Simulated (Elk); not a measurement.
# Ca2NiN2: moments or none, part 2 of 3

Aim: find out whether Ca2NiN2 carries moments when they start parallel, and what they gain.

Elk 11.2.3 (patched build); LDA (Perdew-Wang); all-electron APW+lo, Dirac cores, scalar-relativistic bands.

So far. Step 2 (Start 1: ferro +): After 30 cycles the largest moment stands at 0.326 μB.

## (3) Start 2: no spin polarisation

A run without seeds gives the energy of the state without moments.

File elk.in:

```
tasks
  0

xctype
  3

rgkmax
  7.0

nempty
  5

swidth
  0.005

epsengy
  1e-05

maxscl
  100

lmaxi
  3

sppath
  './'

avec
  -3.37510755037 3.37510755037 11.52216095927
  3.37510755037 -3.37510755037 11.52216095927
  3.37510755037 3.37510755037 -11.52216095927

atoms
  3
  'Ca.in'
  2
  0.3468100000 0.3468100000 0.0000000000   0.000000 0.000000 0.000000
  0.6531900000 0.6531900000 0.0000000000   0.000000 0.000000 0.000000
  'Ni.in'
  1
  0.0000000000 0.0000000000 0.0000000000   0.000000 0.000000 0.000000
  'N.in'
  2
  0.1433100000 0.1433100000 0.0000000000   0.000000 0.000000 0.000000
  0.8566900000 0.8566900000 0.0000000000   0.000000 0.000000 0.000000

ngridk
  8 8 8
```

Run with:

```console
$ OMP_NUM_THREADS=2 elk
```

Numbers of over 12 decimals in the logs are rounded to 6 here.

What it wrote:

```text
Warning(linengy): could not find 1 linearisation energies in s.c. loop 1
Warning(linengy): could not find 1 linearisation energies in s.c. loop 2
Warning(linengy): could not find 1 linearisation energies in s.c. loop 3
Warning(linengy): could not find 1 linearisation energies in s.c. loop 4
Warning(linengy): could not find 1 linearisation energies in s.c. loop 5
Warning(linengy): could not find 1 linearisation energies in s.c. loop 6
Warning(linengy): could not find 1 linearisation energies in s.c. loop 7
Warning(linengy): could not find 1 linearisation energies in s.c. loop 8
Warning(linengy): could not find 1 linearisation energies in s.c. loop 9
Warning(linengy): could not find 1 linearisation energies in s.c. loop 10
Warning(linengy): could not find 1 linearisation energies in s.c. loop 11
Warning(linengy): could not find 1 linearisation energies in s.c. loop 12
Warning(linengy): could not find 1 linearisation energies in s.c. loop 13
Warning(linengy): could not find 1 linearisation energies in s.c. loop 14
Warning(linengy): could not find 1 linearisation energies in s.c. loop 15
Warning(linengy): could not find 1 linearisation energies in s.c. loop 16
Warning(linengy): could not find 1 linearisation energies in s.c. loop 17
Warning(gndstate): core states of species 2 leak from the muffin-tin :   0.4929386922E-02

--- INFO.OUT ---
┌─────────────────────────┐
│ Elk code version 11.2.3 │
└─────────────────────────┘

All units are atomic (Hartree, Bohr, etc.)

┌─────────────────────────────────────────────────┐
│ Ground-state run starting from atomic densities │
└─────────────────────────────────────────────────┘

Lattice vectors :
  -3.375107550       3.375107550       11.52216096
   3.375107550      -3.375107550       11.52216096
   3.375107550       3.375107550      -11.52216096

Species : 1 (Ca)
 parameters loaded from : Ca.in
 name : calcium
 nuclear charge    :   -20.00000000
 electronic charge :    20.00000000
 atomic mass :    73057.72475
 muffin-tin radius :    2.400000000
 number of radial points in muffin-tin :    497
 inner part over the whole radius :   0.9816249601E-02
 number on inner part of muffin-tin    :    349
 approximate nuclear radius :   0.6614485811E-04
 number of mesh points to nuclear radius :    161
 atomic positions (lattice), magnetic fields (Cartesian) :
  1 :   0.34681000  0.34681000  0.00000000    0.00000000  0.00000000  0.00000000
  2 :  -0.34681000 -0.34681000  0.00000000    0.00000000  0.00000000  0.00000000

Species : 2 (Ni)
 parameters loaded from : Ni.in
 name : nickel
 nuclear charge    :   -28.00000000
 electronic charge :    28.00000000
 atomic mass :    106991.5231
 muffin-tin radius :    1.858561014
 number of radial points in muffin-tin :    497
 inner part over the whole radius :   0.9767508713E-02
 number on inner part of muffin-tin    :    348
 approximate nuclear radius :   0.7325707712E-04
 number of mesh points to nuclear radius :    171
 atomic positions (lattice), magnetic fields (Cartesian) :
  1 :   0.00000000  0.00000000  0.00000000    0.00000000  0.00000000  0.00000000

Species : 3 (N)
 parameters loaded from : N.in
 name : nitrogen
 nuclear charge    :   -7.000000000
 electronic charge :    7.000000000
 atomic mass :    25532.65216
 muffin-tin radius :    1.393920760
 number of radial points in muffin-tin :    297
 inner part over the whole radius :   0.9750584875E-02
 number on inner part of muffin-tin    :    202
 approximate nuclear radius :   0.4939692610E-04
 number of mesh points to nuclear radius :     87
 atomic positions (lattice), magnetic fields (Cartesian) :
  1 :   0.14331000  0.14331000  0.00000000    0.00000000  0.00000000  0.00000000
  2 :  -0.14331000 -0.14331000  0.00000000    0.00000000  0.00000000  0.00000000

Total number of atoms per unit cell :    5
Total muffin-tin volume :    165.3933371
 ratio of muffin-tin to unit cell volume :   0.3150277764

Spin treatment :
 spin-unpolarised

Number of Bravais lattice symmetries :   16
Number of crystal symmetries         :   16
Crystal has inversion symmetry
Real symmetric eigensolver will be used

k-point grid :      8     8     8
k-point offset :    0.000000000       0.000000000       0.000000000
k-point set is reduced with full crystal symmetry group
Total number of k-points :       59

Muffin-tin radius times maximum |G+k| :    7.000000000
 using average radius
Maximum |G+k| for APW functions       :    3.705114182
Maximum (1/2)|G+k|²                   :    6.863935551
Maximum |G| for potential and density :    12.00000000
Constant for pseudocharge density :    7
 order of it for each species :   14  14  14
 order of it for pair densities of each species (exact exchange by exxq0 0: 14) :   14   9   4
Radial integration step length :    1

G-vector grid sizes :     48    48    48
Number of G-vectors :    15265

Maximum angular momentum used for
 APW functions            :    8
 outer part of muffin-tin :    6
 inner part of muffin-tin :    3

Number of empty states         :     25
Total number of valence states :     49
Total number of core states    :     36

Third-order local-orbitals added for an l without core states : T
Total number of local-orbitals :     54

Exchange-correlation functional :      3     0     0
 Perdew-Wang/Ceperley-Alder, Phys. Rev. B 45, 13244 (1992)
 gradient requirement :    0
 local density approximation (LDA)

Smearing type :    3
 Fermi-Dirac
Smearing width :   0.5000000000E-02
Effective electronic temperature (K) :    1578.875124

Mixing type :    3
 Broyden mixing, J. Phys. A: Math. Gen. 17, L317 (1984)

Kohn-Sham potential initialised from atomic data

┌──────────────────────────────┐
│ Self-consistent loop started │
└──────────────────────────────┘

┌─────────────────┐
│ Loop number : 1 │
└─────────────────┘

Energies :
 Fermi                       :     0.85025552742517E-01
 sum of occupied eigenvalues :     -1724.5347618806
 electron kinetic            :      3015.6063978799
 core electron kinetic       :      2746.5360623795
 Coulomb                     :     -5858.0086045355
 Coulomb potential           :     -4548.0451031175
 nuclear-nuclear             :     -453.18080449002
 electron-nuclear            :     -6272.6376957757
 Hartree                     :      867.80989573024
 Madelung                    :     -3583.9860529767
 xc potential                :     -192.09605664294
 exchange                    :     -136.74334631604
 correlation                 :     -6.636776
 electron entropic           :    -0.14283081785801E-01
 total energy                :     -2985.7966124856

Density of states at Fermi energy :    187.4123296
 (states/Hartree/unit cell)

Estimated indirect band gap :   0.1559697600E-03
 from k-point 8 to k-point 12
Estimated direct band gap   :   0.2634926374E-02
 at k-point 20

Charges :
 core                        :    36.00000000
 valence                     :    46.00000000
 interstitial                :    8.531012905
 muffin-tins (core leakage)
  species : 1 (Ca)
   atom 1                    :    18.15174239     ( -0.3473689064E-05)
   atom 2                    :    18.15174239     ( -0.3473689064E-05)
  species : 2 (Ni)
   atom 1                    :    25.61456265     (  0.5062529594E-02)
  species : 3 (N)
   atom 1                    :    5.775469831     (  0.9874814816E-05)
   atom 2                    :    5.775469831     (  0.9874814816E-05)
 total in muffin-tins        :    73.46898710
 total calculated charge     :    81.99485370
 total charge                :    82.00000000
 error                       :   0.5146299981E-02

[... earlier loops left out ...]

┌──────────────────┐
│ Loop number : 17 │
└──────────────────┘

Energies :
 Fermi                       :     0.195022
 sum of occupied eigenvalues :     -1716.9089223066
 electron kinetic            :      3017.1597735684
 core electron kinetic       :      2746.8436631177
 Coulomb                     :     -5858.8892633740
 Coulomb potential           :     -4544.8180454573
 nuclear-nuclear             :     -453.18080449002
 electron-nuclear            :     -6277.5695993759
 Hartree                     :      871.86114049188
 Madelung                    :     -3586.4802406454
 xc potential                :     -189.25065041768
 exchange                    :     -136.45715781414
 correlation                 :     -6.616898
 electron entropic           :    -0.86456698796527E-02
 total energy                :     -2984.8121911840

Density of states at Fermi energy :    109.7280548
 (states/Hartree/unit cell)

Estimated indirect band gap :   0.4558835180E-03
 from k-point 24 to k-point 16
Estimated direct band gap   :   0.8793954647E-02
 at k-point 27

Charges :
 core                        :    36.00000000
 valence                     :    46.00000000
 interstitial                :    9.180004209
 muffin-tins (core leakage)
  species : 1 (Ca)
   atom 1                    :    18.26292409     ( -0.3473820138E-05)
   atom 2                    :    18.26292409     ( -0.3473820138E-05)
  species : 2 (Ni)
   atom 1                    :    25.99774385     (  0.4929386922E-02)
  species : 3 (N)
   atom 1                    :    5.148201879     (  0.9839126906E-05)
   atom 2                    :    5.148201879     (  0.9839126906E-05)
 total in muffin-tins        :    72.81999579
 total calculated charge     :    81.99499945
 total charge                :    82.00000000
 error                       :   0.5000550112E-02

┌──────────────────────────────┐
│ Self-consistent loop stopped │
└──────────────────────────────┘

Warning : core states of species 2 leak from the muffin-tin :   0.4929386922E-02

Wrote STATE.OUT
```

Wall time 62 s (2 threads of AMD EPYC 7R13 (Zen 3), shared host); peak memory 0.13 GiB.

Read from the output:

| Quantity | Value |
| --- | --- |
| density of states at the Fermi level | 4.032 states/eV/cell |
| final state | non-magnetic (no spin polarisation) |

It lies 0.847 meV a seeded atom over the first start.

## (4) An attempt with other settings

A slip in the input shows what the program catches and what it lets pass.

File elk.in:

```
tasks
  0

xctype
  3

rgkmax
  7.0

nempty
  5

swidth
  0.005

reducebf
  0.6

epsengy
  1e-05

maxscl
  3

lmaxi
  3

spinpol
  .true.

sppath
  './'

avec
  -3.37510755037 3.37510755037 11.52216095927
  3.37510755037 -3.37510755037 11.52216095927
  3.37510755037 3.37510755037 -11.52216095927

atoms
  3
  'Ca.in'
  2
  0.3468100000 0.3468100000 0.0000000000   0.000000 0.000000 0.000000
  0.6531900000 0.6531900000 0.0000000000   0.000000 0.000000 0.000000
  'Ni.in'
  1
  0.0000000000 0.0000000000 0.0000000000   0.000000 0.000000 -0.200000
  'N.in'
  2
  0.1433100000 0.1433100000 0.0000000000   0.000000 0.000000 0.000000
  0.8566900000 0.8566900000 0.0000000000   0.000000 0.000000 0.000000

ngridk
  8 8 8
```

Run with:

```console
$ OMP_NUM_THREADS=2 elk
```

What it wrote:

```text
Warning(init1): few empty states an atom for a second variation :    5.000000000
 they are its basis, with spin, DFT+U, afieldc (12 by default), in Hartree-Fock and RDMFT; 30 and more for pressures
Warning(linengy): could not find 1 linearisation energies in s.c. loop 1
Warning(linengy): could not find 1 linearisation energies in s.c. loop 2
Warning(gndstate): failed to reach self-consistency after 3 loops
Warning(linengy): could not find 1 linearisation energies in s.c. loop 3
Warning(gndstate): core states of species 2 leak from the muffin-tin :   0.5076657940E-02

--- INFO.OUT ---
┌─────────────────────────┐
│ Elk code version 11.2.3 │
└─────────────────────────┘

All units are atomic (Hartree, Bohr, etc.)

┌─────────────────────────────────────────────────┐
│ Ground-state run starting from atomic densities │
└─────────────────────────────────────────────────┘

Lattice vectors :
  -3.375107550       3.375107550       11.52216096
   3.375107550      -3.375107550       11.52216096
   3.375107550       3.375107550      -11.52216096

Species : 1 (Ca)
 muffin-tin radius :    2.400000000
 atomic positions (lattice), magnetic fields (Cartesian) :
  1 :   0.34681000  0.34681000  0.00000000    0.00000000  0.00000000  0.00000000
  2 :  -0.34681000 -0.34681000  0.00000000    0.00000000  0.00000000  0.00000000

Species : 2 (Ni)
 muffin-tin radius :    1.858561014
 atomic positions (lattice), magnetic fields (Cartesian) :
  1 :   0.00000000  0.00000000  0.00000000    0.00000000  0.00000000 -0.20000000

Species : 3 (N)
 muffin-tin radius :    1.393920760
 atomic positions (lattice), magnetic fields (Cartesian) :
  1 :   0.14331000  0.14331000  0.00000000    0.00000000  0.00000000  0.00000000
  2 :  -0.14331000 -0.14331000  0.00000000    0.00000000  0.00000000  0.00000000

Total number of atoms per unit cell :    5
Total muffin-tin volume :    165.3933371
 ratio of muffin-tin to unit cell volume :   0.3150277764

Spin treatment :
 spin-polarised
 global magnetic field (Cartesian) :    0.000000000       0.000000000       0.000000000
 collinear magnetisation in z-direction

Number of Bravais lattice symmetries :   16
Number of crystal symmetries         :   16
Crystal has inversion symmetry
Real symmetric eigensolver will be used

k-point grid :      8     8     8
k-point offset :    0.000000000       0.000000000       0.000000000
k-point set is reduced with full crystal symmetry group
Total number of k-points :       59

Muffin-tin radius times maximum |G+k| :    7.000000000
 using average radius
Maximum |G+k| for APW functions       :    3.705114182
Maximum (1/2)|G+k|²                   :    6.863935551
Maximum |G| for potential and density :    12.00000000
Constant for pseudocharge density :    7
 order of it for each species :   14  14  14
 order of it for pair densities of each species (exact exchange by exxq0 0: 14) :   14   9   4
[...]
outer part of muffin-tin :    6

Number of empty states         :     25
Total number of valence states :     98
Total number of core states    :     36

Third-order local-orbitals added for an l without core states : T
Total number of local-orbitals :     54

Exchange-correlation functional :      3     0     0
 Perdew-Wang/Ceperley-Alder, Phys. Rev. B 45, 13244 (1992)
 gradient requirement :    0
 local density approximation (LDA)

Smearing type :    3
 Fermi-Dirac
Smearing width :   0.5000000000E-02
Effective electronic temperature (K) :    1578.875124

Mixing type :    3
 Broyden mixing, J. Phys. A: Math. Gen. 17, L317 (1984)

Kohn-Sham potential initialised from atomic data

┌──────────────────────────────┐
│ Self-consistent loop started │
└──────────────────────────────┘

[... earlier loops left out ...]

┌─────────────────┐
│ Loop number : 3 │
└─────────────────┘

Reached self-consistent loops maximum

Energies :
 Fermi                       :     0.121946
 sum of occupied eigenvalues :     -1724.1865800772
 electron kinetic            :      3012.9030017714
 core electron kinetic       :      2746.3358930937
 Coulomb                     :     -5855.5721005898
 Coulomb potential           :     -4551.1549390343
 nuclear-nuclear             :     -453.18080449002
 electron-nuclear            :     -6264.6327145154
 Hartree                     :      862.24141841564
 Madelung                    :     -3579.9946310726
 xc potential                :     -185.82892860368
 xc effective B-field        :    -0.73652915361942E-01
 external B-field            :      0.000000
 exchange                    :     -136.54868544079
 correlation                 :     -6.624082
 electron entropic           :    -0.90033148547430E-02
 total energy                :     -2985.8508699006
 (external B-field energy excluded from total)

Density of states at Fermi energy :    115.5066097
 (states/Hartree/unit cell)

Estimated indirect band gap :   0.2251385498E-03
 from k-point 36 to k-point 28
Estimated direct band gap   :   0.2803761680E-02
 at k-point 35

Charges :
 core                        :    36.00000000
 valence                     :    46.00000000
 interstitial                :    8.691386365
 muffin-tins (core leakage)
  species : 1 (Ca)
   atom 1                    :    18.17365827     ( -0.3473697708E-05)
   atom 2                    :    18.17365827     ( -0.3473697708E-05)
  species : 2 (Ni)
   atom 1                    :    25.32601382     (  0.5076657940E-02)
  species : 3 (N)
   atom 1                    :    5.817641643     (  0.9894165662E-05)
   atom 2                    :    5.817641643     (  0.9894165662E-05)
 total in muffin-tins        :    73.30861364
 total calculated charge     :    81.99482845
 total charge                :    82.00000000
[...]
Moments :
 interstitial                :   0.6383427993E-01
 muffin-tins
  species : 1 (Ca)
   atom 1                    :  -0.4574238121E-02
   atom 2                    :  -0.4574238121E-02
  species : 2 (Ni)
   atom 1                    :    1.811523632
  species : 3 (N)
   atom 1                    :   0.6687406600E-01
   atom 2                    :   0.6687406600E-01
 total in muffin-tins        :    1.936123287
 total moment                :    1.999957567

┌──────────────────────────────┐
│ Self-consistent loop stopped │
└──────────────────────────────┘

Warning : core states of species 2 leak from the muffin-tin :   0.5076657940E-02

Wrote STATE.OUT
```

Elapsed: 29 s, on 2 threads; peak memory 0.19 GiB.

The run stopped without converging, so none of its numbers is a property of the system.

The fault put into the input: too few SCF loops.

The limit on cycles came before convergence; raising it mends this.

## (5) Energies of the orders

These are free energies at a smearing of 0.136 eV, so its entropy term is in the differences. They are divided by the number of seeded atoms, so that cells of unlike size compare.

Orders:

```tsv
start	final state	typed order kept	energy over the lowest (meV a seeded atom)	largest sphere moment (μB)	net moment (μB a primitive cell)	DOS at the Fermi level (states/eV a primitive cell)	mesh matched	CPU time (s)
ferro +	ferromagnetic	yes	0	0.3264	0.5852	3.829	yes	531.8
no spin polarisation	non-magnetic	-	0.847	0	0	4.032	yes	114.6
```

(Part 2 of 3 ends here.)

[Logs and program files are shortened in this print: banners, set-up blocks, solver, clock and traceback lines can be left out without a mark of their own.]

[Logs are printed without paths, hosts, clocks, repeated set-up lines and the standing remarks that a program may print on its own settings, such as how far it seeks lower states.]

[Hosts, paths, dates, database ids (printed as entryN), source tags and the programs' standing remarks are cut or masked in the printed files.]

[Where a cell is said to come from a database of computed structures, the database is the Materials Project.]
